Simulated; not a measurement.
## Cost against accuracy in the optics of GaSe (model structure)

How far do the settings move the optical read-outs of GaSe (model structure)? The cell was made here by substitution or stacking, whether or not such a phase is known.

Method: DFT, PBE, plane-wave PAW, default files, scalar-relativistic, independent-particle optical response without local fields.

## (1) The structure

The cell holds 4 atoms: 2 Se and 2 Ga. Its edges and angles: a = 3.818 Å, b = 3.818 Å, c = 33.478 Å, α = 90.0°, β = 90.0°, γ = 60.0°. All S replaced by Se in a single layer of GaS. Vacuum lies along c. The height across the vacuum is the one that the program set for its solve, not the one typed.

## (2) Relaxation

Spectra hang on bond lengths, so the cell is first brought to its minimum.

This step: DFT, PBE, plane-wave PAW, default files, scalar-relativistic, relaxation.

File input.yaml:

```yaml
crystal:
  lattice:
    - [3.8179626, 0.0, 0.0]
    - [1.9089813, 3.3064526, 0.0]
    - [0.0, 0.0, 20.56739631]
  atoms:
    - { symbol: Se, position: [0.0, 0.0, 0.61763827] }
    - { symbol: Se, position: [0.33333333, 0.33333333, 0.38236173] }
    - { symbol: Ga, position: [0.66666667, 0.66666667, 0.56274955] }
    - { symbol: Ga, position: [0.66666667, 0.66666667, 0.43725045] }
  periodic: [true, true, false]
kpoints:
  mp_grid: { grid: [8, 8, 1] }
scf:
  occupations: { method: fermi_dirac, width: 0.05 }
hamiltonian:
  xc: pbe
  pseudopotentials: { kind: paw }
output:
  forces: true
  stress: true
relax:
  f_tol: 0.02
  max_steps: 50
  cell: {}
```

Run with:

```
> dft run input.yaml --threads 4 --pin off --max-ram 8192MiB --backend cpu --events-out ev --progress --plain --runs-dir out
```

Numbers of over 12 decimals in the logs are rounded to 6 here.

Log:

```text
[...]
cell:  # Å, volume = 424.3832 Å³
    - [3.825901, 0.0, 0]
    - [1.912950, 3.313327, 0]
    - [0, 0, 33.478052]
  atoms:
    - { symbol: Se, position: [4.115733664666075e-17, -3.1803264415558614e-18, 0.378715] }
    - { symbol: Se, position: [0.333333, 0.333333, 0.235639] }
    - { symbol: Ga, position: [0.666667, 0.666667, 0.343941] }
    - { symbol: Ga, position: [0.666667, 0.666667, 0.270414] }
[key lines of the parts left out:]
SCF converged after 7 iterations
Free energy (F): -18506.553612 eV
Fermi energy:    -4.881947 eV
P = ½ c Tr σ = 0.0412 N/m
```

It took 7.5 s on 4 threads of AMD EPYC 9R14 (Zen 4), shared host; peak memory 0.89 GiB.

With the open boundary the program solves in a cell lengthened to 33.5 Å along the normal; volumes below are of that cell.

The steps of the relaxation:

| step | energy less that of the first step (eV) | largest force component (eV/Å) | volume (Å³) |
| --- | --- | --- | --- |
| 1 | 0.0000 | 0.8786 | 422.62 |
| 2 | -0.0459 | 0.2588 | 421.69 |
| 3 | -0.0498 | 0.0416 | 423.94 |
| 4 | -0.0499 | 0.0056 | 424.38 |
| 5* | -0.0499 | 0.0055 | 424.38 |

Relaxation steps marked * repeat the geometry before them on a plane-wave basis chosen anew for their cell, so energy and pressure can jump there.

Forces are held to the 12 operations that the run works with; a distortion that breaks them can't arise in this run.

| cell as run | before | after | change |
| --- | --- | --- | --- |
| a (Å) | 3.818 | 3.826 | +0.2 % |
| b (Å) | 3.818 | 3.826 | +0.2 % |

The atoms that moved most (Å, along periodic axes as changes of fractional coordinates times the final cell, across vacuum about the mean position):

| atom | dx | dy | dz | length |
| --- | --- | --- | --- | --- |
| Ga4 | 0.000 | 0.000 | 0.060 | 0.060 |
| Ga3 | 0.000 | 0.000 | -0.060 | 0.060 |
| Se2 | 0.000 | 0.000 | 0.025 | 0.025 |
| Se1 | 0.000 | 0.000 | -0.025 | 0.025 |

The relaxed structure:

```xyz
4
Lattice="3.8259 0.0000 0.0000 1.9130 3.3133 0.0000 0.0000 0.0000 33.4781" Properties=species:S:1:pos:R:3
Se    0.0000    0.0000   12.6787
Se    1.9130    1.1044    7.8887
Ga    3.8259    2.2089   11.5145
Ga    3.8259    2.2089    9.0529
```

The relaxation ends with a largest force component of 0.0055 eV/Å.

## (3) Spectrum

The spectrum is a sum over vertical transitions between filled and empty bands at the fixed density, so many empty bands are needed.

This step: DFT, PBE, plane-wave PAW, default files, scalar-relativistic, independent-particle optical response without local fields.

File input.yaml:

```yaml
crystal:
  lattice:
    - [3.8259006632, 0.0, 0.0]
    - [1.9129503316, 3.3133271667, 0.0]
    - [0.0, 0.0, 19.79]
  atoms:
    - { symbol: Se, position: [0.0, 0.0, 0.6210185794] }
    - { symbol: Se, position: [0.3333333333, 0.3333333333, 0.3789814206] }
    - { symbol: Ga, position: [0.6666666667, 0.6666666667, 0.5621916285] }
    - { symbol: Ga, position: [0.6666666667, 0.6666666667, 0.4378083715] }
kpoints:
  mp_grid: { grid: [8, 8, 1] }
scf:
  occupations: { method: fixed }
hamiltonian:
  xc: pbe
  pseudopotentials: { kind: paw }
output:
  optics:
    e_range: [0, 15]
    de: 0.05
    sigma: 0.1
    nscf_kmesh: { grid: [15, 15, 1] }
    bands: { spectra_wanted_up_to: 15 }
```

Log:

```text
[...]
Crystal: 4 atoms, lattice volume = 250.867 Å³
Basis set: ecut = 420 eV, 4903 PW (Γ)
Bands: 35, of which v1, the nominal top of the filled ones, is band 29 counted from 1 (28 counted from 0)
[...]
k-points: 10 of 64
[...]
SCF 1 converged in 10 iterations: F = -18506.553606 eV  dr2 = 1.09e-12
[...]
SCF converged after 10 iterations
Free energy (F): -18506.553606 eV
[...]
Fermi energy:    -0.917370 eV
[...]
(head of the table of spectra)
# eps_inf(xx yy zz) = 4.138119 4.138119 3.752011
# eps_inf_bands = all
# eps_inf_summed_bands(xx yy zz) = 4.111609 4.111609 3.725321
# eps_inf_completed(xx yy zz) = 4.138119 4.138119 3.752011
# k_sum = mesh_cells
# eps2_relative_error = 0.0004
# eps_inf_relative_error = 0.0038
# f_sum_n_eff(xx yy zz) = 19.796712 19.796712 19.744328 of n_electrons = 58.000000
# f_sum_n_eff_momentum_only(xx yy zz) = 18.922174 18.922174 18.771917
# n_bands = 82
# n_bands_set_by = photon_energy
# valid_up_to_ev = 20.390232
# evaluated_top_ev = 70.650000
# all_electron_strengths = true
# band_completion = completed
# lanczos_steps = 7
# wanted_up_to_ev = 15.000000
# change_inside_cells = 0.0002 (estimated)
```

Wall time 27 s (4 threads); peak memory 1.3 GiB; 99 s of CPU time.

Read-outs, printed or worked out from the files:

```
static polarisability along x                         : 4.942 Å
onset (0.5 % absorbance, or the direct gap if higher) : 2.206 eV
strongest absorbance peak                             : 4.806 eV
peak absorbance                                       : 31.93 %
least direct gap on the mesh                          : 1.763 eV
bands summed                                          : 82
spectra valid up to                                   : 20.39 eV
program's estimate of the k-sum error in Im epsilon   : 0.04 %
electrons in the f-sum                                : 19.80
```

The absorbance of the free sheet, E ∥ x or y has structure finer than the step of the table below, so its rows give means over 0.5 eV, whole bins alone (the curve runs from 0 to 15 eV). Peaks (eV: height): 3.90: 25.8, 4.80: 31.9.

Absorbance of the free sheet, E ∥ x or y against photon energy; means over each step:

| photon energy (eV) | absorbance of the free sheet, E ∥ x or y (%) |
| --- | --- |
| 1.5 | 0 |
| 2.0 | 0.110 |
| 2.5 | 2.80 |
| 3.0 | 5.03 |
| 3.5 | 9.20 |
| 4.0 | 20.7 |
| 4.5 | 19.3 |
| 5.0 | 28.3 |
| 5.5 | 25.1 |
| 6.0 | 14.5 |
| 6.5 | 10.3 |
| 7.0 | 9.87 |
| 7.5 | 9.13 |
| 8.0 | 7.52 |
| 8.5 | 9.58 |
| 9.0 | 9.11 |
| 9.5 | 8.96 |
| 10.0 | 6.72 |
| 10.5 | 5.49 |
| 11.0 | 5.05 |
| 11.5 | 4.12 |
| 12.0 | 3.38 |
| 12.5 | 2.85 |
| 13.0 | 2.57 |
| 13.5 | 2.92 |
| 14.0 | 2.50 |
| 14.5 | 2.49 |

## (4) Functional LDA

Another local or semilocal functional on the same cell shows how much of the result is the choice of functional.

This step: DFT, LDA, plane-wave PAW, default files, scalar-relativistic, independent-particle optical response without local fields.

Changes to input.yaml since step 3:

```diff
@@ -15,3 +15,3 @@
 hamiltonian:
-  xc: pbe
+  xc: lda
   pseudopotentials: { kind: paw }
```

Log:

```text
[...]
Crystal: 4 atoms, lattice volume = 250.867 Å³
Basis set: ecut = 420 eV, 4903 PW (Γ)
Bands: 35, of which v1, the nominal top of the filled ones, is band 29 counted from 1 (28 counted from 0)
[...]
k-points: 10 of 64
[...]
SCF 1 converged in 11 iterations: F = -18182.425706 eV  dr2 = 1.19e-12
[...]
SCF converged after 11 iterations
Free energy (F): -18182.425706 eV
[...]
Fermi energy:    -1.174180 eV
[...]
(head of the table of spectra)
# eps_inf(xx yy zz) = 4.336596 4.336596 3.891803
# eps_inf_bands = all
# eps_inf_summed_bands(xx yy zz) = 4.309992 4.309992 3.865009
# eps_inf_completed(xx yy zz) = 4.336596 4.336596 3.891803
# k_sum = mesh_cells
# eps2_relative_error = 0.0004
# eps_inf_relative_error = 0.0038
# f_sum_n_eff(xx yy zz) = 19.801804 19.801804 19.745945 of n_electrons = 58.000000
# f_sum_n_eff_momentum_only(xx yy zz) = 18.966184 18.966184 18.819641
# n_bands = 82
# n_bands_set_by = photon_energy
# valid_up_to_ev = 20.550832
# evaluated_top_ev = 70.900000
# all_electron_strengths = true
# band_completion = completed
# lanczos_steps = 7
# wanted_up_to_ev = 15.000000
# change_inside_cells = 0.0002 (estimated)
```

Elapsed: 27 s, on 4 threads; peak memory 1.3 GiB.

Read-outs, printed or worked out from the files:

```
static polarisability along x                         : 5.255 Å
onset (0.5 % absorbance, or the direct gap if higher) : 2.018 eV
strongest absorbance peak                             : 4.716 eV
peak absorbance                                       : 31.37 %
least direct gap on the mesh                          : 1.605 eV
spectra valid up to                                   : 20.55 eV
```

The absorbance of the free sheet has structure finer than the step of the table below, so its rows give means over 0.5 eV, whole bins alone (the curve runs from 0 to 15 eV). Peaks (eV: height): base run 3.90: 25.8, 4.80: 31.9; functional LDA 3.75: 25.7, 4.70: 31.3.

The runs together. Absorbance of the free sheet against photon energy; means over each step:

| photon energy (eV) | base run (%) | functional LDA (%) |
| --- | --- | --- |
| 1.5 | 0 | 0 |
| 2.0 | 0.110 | 0.921 |
| 2.5 | 2.80 | 3.49 |
| 3.0 | 5.03 | 5.23 |
| 3.5 | 9.20 | 13.7 |
| 4.0 | 20.7 | 18.7 |
| 4.5 | 19.3 | 22.7 |
| 5.0 | 28.3 | 27.5 |
| 5.5 | 25.1 | 22.9 |
| 6.0 | 14.5 | 12.9 |
| 6.5 | 10.3 | 10.4 |
| 7.0 | 9.87 | 9.40 |
| 7.5 | 9.13 | 8.83 |
| 8.0 | 7.52 | 7.91 |
| 8.5 | 9.58 | 9.14 |
| 9.0 | 9.11 | 8.82 |
| 9.5 | 8.96 | 8.82 |
| 10.0 | 6.72 | 6.14 |
| 10.5 | 5.49 | 5.14 |
| 11.0 | 5.05 | 4.80 |
| 11.5 | 4.12 | 4.13 |
| 12.0 | 3.38 | 3.18 |
| 12.5 | 2.85 | 2.80 |
| 13.0 | 2.57 | 2.48 |
| 13.5 | 2.92 | 2.87 |
| 14.0 | 2.50 | 2.48 |
| 14.5 | 2.49 | 2.41 |

The static polarisability goes from 4.94 to 5.25 Å, the least direct gap goes from 1.76 to 1.61 eV, the onset goes from 2.21 to 2.02 eV and the strongest peak goes from 4.81 to 4.72 eV, at about the same cost.

## (5) Coarser mesh, 6×6×1

A change of the response mesh tests the sum over the zone.

This step: DFT, PBE, plane-wave PAW, default files, scalar-relativistic, independent-particle optical response without local fields.

Changes to input.yaml since step 4:

```diff
@@ -15,3 +15,3 @@
 hamiltonian:
-  xc: lda
+  xc: pbe
   pseudopotentials: { kind: paw }
@@ -22,3 +22,3 @@
     sigma: 0.1
-    nscf_kmesh: { grid: [15, 15, 1] }
+    nscf_kmesh: { grid: [6, 6, 1] }
     bands: { spectra_wanted_up_to: 15 }
```

Log:

```text
[...]
Crystal: 4 atoms, lattice volume = 250.867 Å³
Basis set: ecut = 420 eV, 4903 PW (Γ)
Bands: 35, of which v1, the nominal top of the filled ones, is band 29 counted from 1 (28 counted from 0)
[...]
k-points: 10 of 64
[...]
SCF 1 converged in 10 iterations: F = -18506.553606 eV  dr2 = 1.09e-12
[...]
SCF converged after 10 iterations
Free energy (F): -18506.553606 eV
[...]
Fermi energy:    -0.917370 eV
[...]
(head of the table of spectra)
# eps_inf(xx yy zz) = 4.136895 4.136895 3.750727
# eps_inf_bands = all
# eps_inf_summed_bands(xx yy zz) = 4.110504 4.110504 3.724028
# eps_inf_completed(xx yy zz) = 4.136895 4.136895 3.750727
# k_sum = mesh_cells
# eps2_relative_error = 0.0021
# eps_inf_relative_error = 0.0038
# f_sum_n_eff(xx yy zz) = 19.811127 19.811127 19.752088 of n_electrons = 58.000000
# f_sum_n_eff_momentum_only(xx yy zz) = 18.918468 18.918468 18.773193
# n_bands = 82
# n_bands_set_by = photon_energy
# valid_up_to_ev = 20.422861
# evaluated_top_ev = 70.650000
# all_electron_strengths = true
# band_completion = completed
# lanczos_steps = 7
# wanted_up_to_ev = 15.000000
# change_inside_cells = 0.0006 (estimated)
```

Wall time 10 s (4 threads); peak memory 1.1 GiB.

Read-outs, printed or worked out from the files:

```
static polarisability along x                         : 4.940 Å
onset (0.5 % absorbance, or the direct gap if higher) : 2.205 eV
strongest absorbance peak                             : 4.806 eV
peak absorbance                                       : 31.96 %
least direct gap on the mesh                          : 1.763 eV
spectra valid up to                                   : 20.42 eV
program's estimate of the k-sum error in Im epsilon   : 0.21 %
electrons in the f-sum                                : 19.81
```

The absorbance of the free sheet has structure finer than the step of the table below, so its rows give means over 0.5 eV, whole bins alone (the curve runs from 0 to 15 eV). Peaks (eV: height): base run 3.90: 25.8, 4.80: 31.9; coarser mesh, 6×6×1 3.90: 25.7, 4.80: 31.9.

The runs together. The absorbance of the free sheet by photon energy; means over each step:

| photon energy (eV) | base run (%) | coarser mesh, 6×6×1 (%) |
| --- | --- | --- |
| 1.5 | 0 | 0 |
| 2.0 | 0.110 | 0.112 |
| 2.5 | 2.80 | 2.80 |
| 3.0 | 5.03 | 5.02 |
| 3.5 | 9.20 | 9.20 |
| 4.0 | 20.7 | 20.6 |
| 4.5 | 19.3 | 19.3 |
| 5.0 | 28.3 | 28.3 |
| 5.5 | 25.1 | 25.1 |
| 6.0 | 14.5 | 14.5 |
| 6.5 | 10.3 | 10.3 |
| 7.0 | 9.87 | 9.88 |
| 7.5 | 9.13 | 9.12 |
| 8.0 | 7.52 | 7.53 |
| 8.5 | 9.58 | 9.58 |
| 9.0 | 9.11 | 9.10 |
| 9.5 | 8.96 | 8.95 |
| 10.0 | 6.72 | 6.72 |
| 10.5 | 5.49 | 5.48 |
| 11.0 | 5.05 | 5.05 |
| 11.5 | 4.12 | 4.12 |
| 12.0 | 3.38 | 3.38 |
| 12.5 | 2.85 | 2.85 |
| 13.0 | 2.57 | 2.57 |
| 13.5 | 2.92 | 2.92 |
| 14.0 | 2.50 | 2.51 |
| 14.5 | 2.49 | 2.49 |

The static polarisability stays at 4.94 Å, the least direct gap stays at 1.76 eV, the onset stays at 2.21 eV and the strongest peak stays at 4.81 eV, in 38 % of the base run's time.

## (6) Runs side by side

Times are for 4 threads of AMD EPYC 9R14 (Zen 4), shared host. The series side by side:

| no. | run | static polarisability along x (Å) | least direct gap on the mesh (eV) | onset (0.5 % absorbance, or the direct gap if higher) (eV) | strongest absorbance peak (eV) | time | memory (GiB) |
| --- | --- | --- | --- | --- | --- | --- | --- |
| 1 | spectrum | 4.942 | 1.763 | 2.206 | 4.806 | 27 s | 1.3 |
| 2 | functional LDA | 5.255 | 1.605 | 2.018 | 4.716 | 27 s | 1.3 |
| 3 | coarser mesh, 6×6×1 | 4.940 | 1.763 | 2.205 | 4.806 | 10 s | 1.1 |

## (7) Results

```yaml
static_polarisability_along_x: 4.94 Å
onset_0p5_absorbance_or_the_direct_gap_if_higher: 2.21 eV
strongest_absorbance_peak: 4.81 eV
peak_absorbance: 31.9 %
```

The static polarisability moves most in “functional LDA” (+6 %). It changes by under 1 % in “coarser mesh, 6×6×1”. The absorbance passes 0.5 % only at 2.21 eV, 0.44 eV above the least direct gap: the lowest transitions are weak or forbidden for this polarisation, or few states take part. Across the runs of step 6 the static polarisability along x runs from 4.94 Å (coarser mesh, 6×6×1) to 5.25 Å (functional LDA), while the wall time spans a factor of 2.7. Excitons and phonon-assisted transitions are missing, and so are local fields; PBE gaps are as a rule too small, which pulls the onset down and the polarisability up. In the base run ε includes the program's bounded estimate of what the bands above those summed add. In the base run the cell is 19.8 Å high, and the in-plane polarisability is (ε − 1) times that height over 4π; a run in another cell uses its own height. Besides steps told in other documents, this task had 1 step that the program refused or didn't finish; those not told in a step above aren't shown.

[Logs are printed without paths, hosts, clocks, repeated set-up lines and the standing remarks that a program may print on its own settings, such as how far it seeks lower states.]

[Hosts, paths, dates, database ids (printed as entryN), source tags and the programs' standing remarks are cut or masked in the printed files.]
